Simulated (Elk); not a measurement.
## InP (F-43m): optical spectra by all-electron TDDFT kernels and BSE

Aim: the absorption spectrum of InP (F-43m) from independent particles, RPA, two TDDFT kernels and the Bethe-Salpeter equation.

Method: PBE with a scissors shift, linear response and BSE, all-electron APW+lo, in Elk 11.2.3 (patched build).

### 1. Starting point

Symmetry: F-43m, No. 216, cubic system. The conventional cell has a = 5.869 Å, b = 5.869 Å, c = 5.869 Å, α = 90.00°, β = 90.00°, γ = 90.00°. Nearest to In lie 4 P at 2.54 Å. Nearest to P lie 4 In at 2.54 Å. Farther neighbours are not listed.

Structure file:

```cif
data_structure
_symmetry_space_group_name_H-M 'F-43m'
_symmetry_Int_Tables_number 216
_cell_length_a 5.8687
_cell_length_b 5.8687
_cell_length_c 5.8687
_cell_angle_alpha 90.000
_cell_angle_beta 90.000
_cell_angle_gamma 90.000
_cell_volume 202.13
loop_
_atom_site_label
_atom_site_type_symbol
_atom_site_symmetry_multiplicity
_atom_site_Wyckoff_symbol
_atom_site_fract_x
_atom_site_fract_y
_atom_site_fract_z
_atom_site_occupancy
In1 In 4 a 0.00000 0.00000 0.00000 1
P1 P 4 d 0.25000 0.25000 0.75000 1
```

The cell and positions come from the Crystallography Open Database and are kept as given unless a step says otherwise.

### 2. Ground state

Contents of elk.in:

```
tasks
  0

xctype
  20

rgkmax
  8.5

gmaxvr
  18.0

lmaxapw
  10

lmaxo
  8

nxlo
  2

lorbcnd
  .true.

autolinengy
  .true.

tshift
  .false.

ngridk
  6 6 6

swidth
  0.0005

maxscl
  80

sppath
  './'

avec
  -0.0000000000 5.5451178538 5.5451178538
  5.5451178538 -0.0000000000 5.5451178538
  5.5451178538 5.5451178538 -0.0000000000

atoms
  2
  'In.in'
  1
  0.0000000000 0.0000000000 0.0000000000
  'P.in'
  1
  0.2500000000 0.2500000000 0.2500000000
```

The run is started by

```bash
> OMP_NUM_THREADS=16 elk > log
```

Numbers of over 12 decimals in the logs are rounded to 6 here.

Log:

```text
┌─────────────────────────┐
│ Elk code version 11.2.3 │
└─────────────────────────┘

All units are atomic (Hartree, Bohr, etc.)

┌─────────────────────────────────────────────────┐
│ Ground-state run starting from atomic densities │
└─────────────────────────────────────────────────┘

Lattice vectors :
  -0.000000000       5.545117854       5.545117854
   5.545117854      -0.000000000       5.545117854
   5.545117854       5.545117854      -0.000000000

Reciprocal lattice vectors :
 -0.5665511061      0.5665511061      0.5665511061
  0.5665511061     -0.5665511061      0.5665511061
  0.5665511061      0.5665511061     -0.5665511061

Unit cell volume      :    341.0062496
Brillouin zone volume :   0.7274066493

Muffin-tin inner radius fraction :   0.1000000000E-01

Nuclei treated as point charges

Species : 1 (In)
 parameters loaded from : In.in
 name : indium
 nuclear charge    :   -49.00000000
 electronic charge :    49.00000000
 atomic mass :    209300.4102
 muffin-tin radius :    2.574115336
 number of radial points in muffin-tin :   1193
 inner part over the whole radius :   0.9971819729E-02
 number on inner part of muffin-tin    :    850
 approximate nuclear radius :   0.8768807633E-04
 number of mesh points to nuclear radius :    427
 atomic positions (lattice), magnetic fields (Cartesian) :
  1 :   0.00000000  0.00000000  0.00000000    0.00000000  0.00000000  0.00000000

Species : 2 (P)
 parameters loaded from : P.in
 name : phosphorus
 nuclear charge    :   -15.00000000
 electronic charge :    15.00000000
 atomic mass :    56461.71230
 muffin-tin radius :    2.178097592
 number of radial points in muffin-tin :    793
 inner part over the whole radius :   0.9826438180E-02
 number on inner part of muffin-tin    :    553
 approximate nuclear radius :   0.6081821256E-04
 number of mesh points to nuclear radius :    249
 atomic positions (lattice), magnetic fields (Cartesian) :
  1 :   0.25000000  0.25000000  0.25000000    0.00000000  0.00000000  0.00000000

Total number of atoms per unit cell :    2
Total muffin-tin volume :    114.7284523
 ratio of muffin-tin to unit cell volume :   0.3364409082

Spin treatment :
 spin-unpolarised

Number of Bravais lattice symmetries :   48
Number of crystal symmetries         :   24
Crystal has no inversion symmetry
Complex Hermitian eigensolver will be used

k-point grid :      6     6     6
k-point offset :    0.000000000       0.000000000       0.000000000
k-point set is reduced with full crystal symmetry group
Total number of k-points :       22

Muffin-tin radius times maximum |G+k| :    8.500000000
 using average radius
Maximum |G+k| for APW functions       :    3.577280786
Maximum (1/2)|G+k|²                   :    6.398468911
Maximum |G| for potential and density :    18.00000000
Constant for pseudocharge density :   12
 order of it for each species :   19  19
[...]
core electron kinetic       :      6305.4316644965
 Coulomb                     :     -12565.928867710
 Coulomb potential           :     -10021.122133664
 nuclear-nuclear             :     -595.96089889727
 electron-nuclear            :     -13929.671596209
 Hartree                     :      1959.7036273971
 Madelung                    :     -7555.3678008776
 xc potential                :     -241.46710679951
 exchange                    :     -180.03952798028
 correlation                 :     -3.221230
 electron entropic           :    -0.10208029436474E-11
 total energy                :     -6225.7866846425

Difference between fixed linearisation and Fermi energies (dlefe) :  -0.1756233287

Density of states at Fermi energy :   0.1998766250E-06
 (states/Hartree/unit cell)

Estimated indirect band gap :   0.4839751738E-01
 from k-point 1 to k-point 1
Estimated direct band gap   :   0.4839751738E-01
 at k-point 1

Charges :
 core                        :    40.00000000
 valence                     :    24.00000000
 interstitial                :    3.216306870
 muffin-tins (core leakage)
  species : 1 (In)
   atom 1                    :    47.22051817     (  0.1560731238E-03)
  species : 2 (P)
   atom 1                    :    13.56317496     (  0.3493853812E-03)
 total in muffin-tins        :    60.78369313
 total calculated charge     :    63.99963035
 total charge                :    64.00000000
 error                       :   0.3696484214E-03

[... loops left out ...]

┌──────────────────┐
│ Loop number : 16 │
└──────────────────┘

Energies :
 Fermi                       :     0.175509
 sum of occupied eigenvalues :     -3733.4448449002
 electron kinetic            :      6524.2058605066
 core electron kinetic       :      6304.8969528741
 Coulomb                     :     -12566.317475033
 Coulomb potential           :     -10018.811293679
 nuclear-nuclear             :     -595.96089889727
 electron-nuclear            :     -13932.554419869
 Hartree                     :      1962.1978437328
 Madelung                    :     -7556.9118281937
 xc potential                :     -238.83941172817
 exchange                    :     -180.04132074081
 correlation                 :     -3.224699
 electron entropic           :    -0.10215238637162E-11
 total energy                :     -6225.3776346034

Difference between fixed linearisation and Fermi energies (dlefe) :  -0.1759601725

Density of states at Fermi energy :   0.1998776928E-06
 (states/Hartree/unit cell)

Estimated indirect band gap :   0.2528981386E-01
 from k-point 1 to k-point 1
Estimated direct band gap   :   0.2528981386E-01
 at k-point 1

Charges :
 core                        :    40.00000000
 valence                     :    24.00000000
 interstitial                :    3.286114091
 muffin-tins (core leakage)
  species : 1 (In)
   atom 1                    :    47.41259199     (  0.1505260273E-03)
  species : 2 (P)
   atom 1                    :    13.30129391     (  0.3552497366E-03)
 total in muffin-tins        :    60.71388591
 total calculated charge     :    63.99961277
 total charge                :    64.00000000
 error                       :   0.3872284716E-03

┌──────────────────────────────┐
│ Self-consistent loop stopped │
└──────────────────────────────┘

Warning : core states of species 1 leak from the muffin-tin :   0.1505260273E-03

Warning : core states of species 2 leak from the muffin-tin :   0.3552497366E-03

Wrote STATE.OUT
```

Run time: 10 s. Hardware: 16 threads of Arm Neoverse V2, shared host; peak memory 0.31 GiB; 67 s of CPU time.

Gap 0.69 eV, least direct gap 0.69 eV on this mesh.

### 3. TB09 potential

The TB09 potential is fitted to give wider gaps than a GGA at the cost of a density functional; the difference of the two least direct gaps sets the scissors shift.

Changes to elk.in since step 2:

```diff
@@ -4,3 +4,3 @@
 xctype
-  20
+  100 208 12
 
@@ -18,9 +18,3 @@
 
-nxlo
-  2
-
 lorbcnd
-  .true.
-
-autolinengy
   .true.
@@ -37,3 +31,12 @@
 maxscl
-  80
+  35
+
+mixtype
+  3
+
+epspot
+  1.e-5
+
+epsengy
+  1.0
```

The run is started by

```bash
> OMP_NUM_THREADS=16 elk > log
```

Log:

```text
┌─────────────────────────┐
│ Elk code version 11.2.3 │
└─────────────────────────┘

All units are atomic (Hartree, Bohr, etc.)

┌─────────────────────────────────────────────────┐
│ Ground-state run starting from atomic densities │
└─────────────────────────────────────────────────┘

Lattice vectors :
  -0.000000000       5.545117854       5.545117854
   5.545117854      -0.000000000       5.545117854
   5.545117854       5.545117854      -0.000000000

Reciprocal lattice vectors :
 -0.5665511061      0.5665511061      0.5665511061
[...]
species : 2 (P)
   atom 1                    :    13.35293863     (  0.3205469977E-03)
 total in muffin-tins        :    60.71197683
 total calculated charge     :    63.99969746
 total charge                :    64.00000000
 error                       :   0.3025430305E-03

Tran-Blaha '09 constant c :    1.220386684

┌──────────────────────────────┐
│ Self-consistent loop stopped │
└──────────────────────────────┘

Warning : core states of species 1 leak from the muffin-tin :   0.1419344831E-03

Warning : core states of species 2 leak from the muffin-tin :   0.3205469977E-03

Wrote STATE.OUT
[key lines of the parts left out:]
total energy                :     -6041.8710028225
```

Run time: 36 s. Hardware: 16 threads; peak memory 0.42 GiB.

Gap 1.69 eV, least direct gap 1.69 eV on this mesh. The potential's own target was not met, but the gap had settled. The shift taken is 0.997 eV.

### 4. Shifted mesh for spectra

Spectra converge faster on a mesh shifted off the symmetry points, so the states are solved again there.

Changes to elk.in since step 3:

```diff
@@ -4,3 +4,3 @@
 xctype
-  100 208 12
+  20
 
@@ -18,3 +18,9 @@
 
+nxlo
+  2
+
 lorbcnd
+  .true.
+
+autolinengy
   .true.
@@ -24,4 +30,7 @@
 
+spinorb
+  .true.
+
 ngridk
-  6 6 6
+  4 4 4
 
@@ -31,12 +40,9 @@
 maxscl
-  35
+  80
 
-mixtype
-  3
+vkloff
+  0.05 0.15 0.25
 
-epspot
-  1.e-5
-
-epsengy
-  1.0
+nempty
+  10
```

The run is started by

```bash
> OMP_NUM_THREADS=16 elk > log
```

Log:

```text
┌─────────────────────────┐
│ Elk code version 11.2.3 │
└─────────────────────────┘

All units are atomic (Hartree, Bohr, etc.)

┌─────────────────────────────────────────────────┐
│ Ground-state run starting from atomic densities │
└─────────────────────────────────────────────────┘

Lattice vectors :
  -0.000000000       5.545117854       5.545117854
   5.545117854      -0.000000000       5.545117854
   5.545117854       5.545117854      -0.000000000

Reciprocal lattice vectors :
 -0.5665511061      0.5665511061      0.5665511061
[...]
species : 1 (In)
   atom 1                    :  -0.3059049464E-22  0.5202319539E-21 -0.6147787388E-22
  species : 2 (P)
   atom 1                    :  -0.4666383719E-21 -0.4442375423E-22  0.4324618004E-21
 total in muffin-tins        :  -0.4972288666E-21  0.4758081997E-21  0.3709839265E-21
 total moment                :   0.1762804614E-20 -0.3575384733E-20 -0.1651524294E-20

┌──────────────────────────────┐
│ Self-consistent loop stopped │
└──────────────────────────────┘

Warning : core states of species 1 leak from the muffin-tin :   0.1504217035E-03

Warning : core states of species 2 leak from the muffin-tin :   0.3554783564E-03

Wrote STATE.OUT
[key lines of the parts left out:]
total energy                :     -6225.3796425015
```

It took 46 s on 16 threads; peak memory 0.73 GiB.

Gap 1.14 eV, least direct gap 1.14 eV on this mesh.

### 5. Independent particles

The simplest spectrum: a sum over transitions, no local fields.

Changes to elk.in since step 4:

```diff
@@ -1,3 +1,4 @@
 tasks
-  0
+  120
+  121
 
@@ -36,8 +37,2 @@
 
-swidth
-  0.0005
-
-maxscl
-  80
-
 vkloff
@@ -47,2 +42,20 @@
   10
+
+swidth
+  0.00551
+
+scissor
+  0.03665
+
+gmaxrf
+  2.5
+
+wplot
+  213 100 0
+  0.0 0.3927
+
+optcomp
+  1 1
+  2 2
+  3 3
```

The run is started by

```bash
> OMP_NUM_THREADS=16 elk > log
```

Log:

```text
┌─────────────────────────────────┐
│ Elk code version 11.2.3 started │
└─────────────────────────────────┘

Info(readinput): the functional depends on the density's gradient
 muffin-tin radial points multiplied by    2.00000
 (not where nrmtscf is given)

┌────────────────────┐
│ Current task : 120 │
└────────────────────┘

Warning(chksvso): spin-orbit splittings by the second variation are low [figures from our tests cut]: local-orbitals by j (lorbdm 7 and 8, zora) mend levels alone
Info(checkmt): changed muffin-tin radius of species 1 (In) from   2.6000 to   2.5741
[...]
Warning(chksvso): spin-orbit splittings by the second variation are low [figures from our tests cut]: local-orbitals by j (lorbdm 7 and 8, zora) mend levels alone

Warning(init1): few empty states an atom for a second variation :    10.00000000
 they are its basis, with spin, DFT+U, afieldc (12 by default), in Hartree-Fock and RDMFT; 30 and more for pressures
Info(dielectric): 1 of 64 k-points
Info(dielectric): 7 of 64 k-points
[... further progress lines ...]

Info(dielectric):
 dielectric tensor written to EPSILON_ij.OUT
 optical conductivity written to SIGMA_ij.OUT
 for components
  i = 1, j = 1
  i = 2, j = 2
  i = 3, j = 3

┌──────────────────┐
│ Elk code stopped │
└──────────────────┘
```

Run time: 4 s. Hardware: 16 threads; peak memory 0.41 GiB.

ε(0) = 11.83, tallest peak 34.9 at 5.27 eV.

### 6. RPA with local fields

Local fields come in through the Hartree kernel.

Changes to elk.in since step 5:

```diff
@@ -1,4 +1,3 @@
 tasks
-  120
-  121
+  320
 
@@ -50,3 +49,3 @@
 gmaxrf
-  2.5
+  1.5
 
@@ -60,2 +59,5 @@
   3 3
+
+fxctype
+  1
```

The run is started by

```bash
> OMP_NUM_THREADS=16 elk > log
```

Log:

```text
┌─────────────────────────────────┐
│ Elk code version 11.2.3 started │
└─────────────────────────────────┘

Info(readinput): the functional depends on the density's gradient
 muffin-tin radial points multiplied by    2.00000
 (not where nrmtscf is given)

┌────────────────────┐
│ Current task : 320 │
└────────────────────┘

Warning(chksvso): spin-orbit splittings by the second variation are low [figures from our tests cut]: local-orbitals by j (lorbdm 7 and 8, zora) mend levels alone
Info(checkmt): changed muffin-tin radius of species 1 (In) from   2.6000 to   2.5741
[...]
Info(tddftlr): 1 of 64 k-points
Info(tddftlr): 12 of 64 k-points
[... further progress lines ...]

Info(tddftlr):
 Dielectric tensor written to EPSILON_TDDFT_ij.OUT
 Inverse written to EPSINV_TDDFT_ij.OUT
 Macroscopic part written to EPSM_TDDFT_ij.OUT
 for components
  i = 1, j = 1
  i = 2, j = 2
  i = 3, j = 3

 Faraday angle parameters Δδ and Δβ written to FARADAY.OUT
 MOKE Kerr angle written to KERR_TDDFT.OUT
 Magnetic linear dichroism (MLD) spectrum written to MLD.OUT

 Note that the q-vector is zero and therefore the head of the
 tensor is a 3 × 3 matrix and the wings are 3 × ngrf matrices

┌──────────────────┐
│ Elk code stopped │
└──────────────────┘
```

Wall time 6.8 s (16 threads); peak memory 0.58 GiB.

ε(0) = 11.21, tallest peak 29.6 at 5.32 eV.

### 7. Bootstrap kernel

The bootstrap kernel is long-ranged and tied to the screening, and can bind an exciton.

Changes to elk.in since step 6:

```diff
@@ -61,3 +61,3 @@
 fxctype
-  1
+  210
```

The run is started by

```bash
> OMP_NUM_THREADS=16 elk > log
```

Log:

```text
┌─────────────────────────────────┐
│ Elk code version 11.2.3 started │
└─────────────────────────────────┘

Info(readinput): the functional depends on the density's gradient
 muffin-tin radial points multiplied by    2.00000
 (not where nrmtscf is given)

┌────────────────────┐
│ Current task : 320 │
└────────────────────┘

Warning(chksvso): spin-orbit splittings by the second variation are low [figures from our tests cut]: local-orbitals by j (lorbdm 7 and 8, zora) mend levels alone
Info(checkmt): changed muffin-tin radius of species 1 (In) from   2.6000 to   2.5741
[...]
Info(tddftlr): done 10 bootstrap iterations
 head of matrix v⁻¹⸍² f_xc v⁻¹⸍² :   0.7695140037E-01
  multiplied by -4π gives α :  -0.9669998163

Info(tddftlr):
 Dielectric tensor written to EPSILON_TDDFT_ij.OUT
 Inverse written to EPSINV_TDDFT_ij.OUT
 Macroscopic part written to EPSM_TDDFT_ij.OUT
 for components
  i = 1, j = 1
  i = 2, j = 2
  i = 3, j = 3

 Faraday angle parameters Δδ and Δβ written to FARADAY.OUT
 MOKE Kerr angle written to KERR_TDDFT.OUT
 Magnetic linear dichroism (MLD) spectrum written to MLD.OUT

 Note that the q-vector is zero and therefore the head of the
 tensor is a 3 × 3 matrix and the wings are 3 × ngrf matrices

┌──────────────────┐
│ Elk code stopped │
└──────────────────┘
```

Elapsed: 6.5 s, on 16 threads; peak memory 0.58 GiB; 66 s of CPU time.

ε(0) = 12.04, tallest peak 29.4 at 5.27 eV.

### 8. Adiabatic LDA kernel

A local kernel lacks the 1/q² term that binds excitons in a solid.

Changes to elk.in since step 7:

```diff
@@ -61,3 +61,3 @@
 fxctype
-  210
+  3
```

The run is started by

```bash
> OMP_NUM_THREADS=16 elk > log
```

Log:

```text
┌─────────────────────────────────┐
│ Elk code version 11.2.3 started │
└─────────────────────────────────┘

Info(readinput): the functional depends on the density's gradient
 muffin-tin radial points multiplied by    2.00000
 (not where nrmtscf is given)

┌────────────────────┐
│ Current task : 320 │
└────────────────────┘

Warning(chksvso): spin-orbit splittings by the second variation are low [figures from our tests cut]: local-orbitals by j (lorbdm 7 and 8, zora) mend levels alone
Info(checkmt): changed muffin-tin radius of species 1 (In) from   2.6000 to   2.5741
[...]
Info(tddftlr): 1 of 64 k-points
Info(tddftlr): 8 of 64 k-points
[... further progress lines ...]

Info(tddftlr):
 Dielectric tensor written to EPSILON_TDDFT_ij.OUT
 Inverse written to EPSINV_TDDFT_ij.OUT
 Macroscopic part written to EPSM_TDDFT_ij.OUT
 for components
  i = 1, j = 1
  i = 2, j = 2
  i = 3, j = 3

 Faraday angle parameters Δδ and Δβ written to FARADAY.OUT
 MOKE Kerr angle written to KERR_TDDFT.OUT
 Magnetic linear dichroism (MLD) spectrum written to MLD.OUT

 Note that the q-vector is zero and therefore the head of the
 tensor is a 3 × 3 matrix and the wings are 3 × ngrf matrices

┌──────────────────┐
│ Elk code stopped │
└──────────────────┘
```

It took 8.2 s on 16 threads; peak memory 0.58 GiB; 68 s of CPU time.

ε(0) = 11.37, tallest peak 30.9 at 5.32 eV.

### 9. Inverse dielectric matrix

The static inverse dielectric matrix screens the electron-hole attraction in the next steps.

Changes to elk.in since step 8:

```diff
@@ -1,3 +1,3 @@
 tasks
-  320
+  180
 
@@ -49,3 +49,3 @@
 gmaxrf
-  1.5
+  2.5
 
@@ -59,5 +59,2 @@
   3 3
-
-fxctype
-  3
```

The run is started by

```bash
> OMP_NUM_THREADS=16 elk > log
```

Log:

```text
┌─────────────────────────────────┐
│ Elk code version 11.2.3 started │
└─────────────────────────────────┘

Info(readinput): the functional depends on the density's gradient
 muffin-tin radial points multiplied by    2.00000
 (not where nrmtscf is given)

┌────────────────────┐
│ Current task : 180 │
└────────────────────┘

Warning(chksvso): spin-orbit splittings by the second variation are low [figures from our tests cut]: local-orbitals by j (lorbdm 7 and 8, zora) mend levels alone
Info(checkmt): changed muffin-tin radius of species 1 (In) from   2.6000 to   2.5741
Info(checkmt): changed muffin-tin radius of species 2 (P) from   2.2000 to   2.1781

Warning(init1): few empty states an atom for a second variation :    10.00000000
 they are its basis, with spin, DFT+U, afieldc (12 by default), in Hartree-Fock and RDMFT; 30 and more for pressures

Info(epsinv): 1 of 10 q-points
Info(epsinv): 2 of 10 q-points
[... further progress lines ...]

Info(writeepsinv):
 inverse RPA dielectric function, ϵ⁻¹(G,G',q,w), written to EPSINV.OUT

┌──────────────────┐
│ Elk code stopped │
└──────────────────┘
```

Wall time 94 s (16 threads); peak memory 0.58 GiB; 22 min of CPU time.

(Part 1 of 2 ends here.)

[Paths, hosts, dates, memory and timing lines, banners, echoed tables and standing remarks are left out of the program output.]

[Logs are printed without paths, hosts, clocks, repeated set-up lines and the standing remarks that a program may print on its own settings, such as how far it seeks lower states.]

[Runs of the session that timed out or met a known fault of the program may be left out.]

[Hosts, paths, dates, database ids (printed as entryN), source tags and the programs' standing remarks are cut or masked in the printed files.]
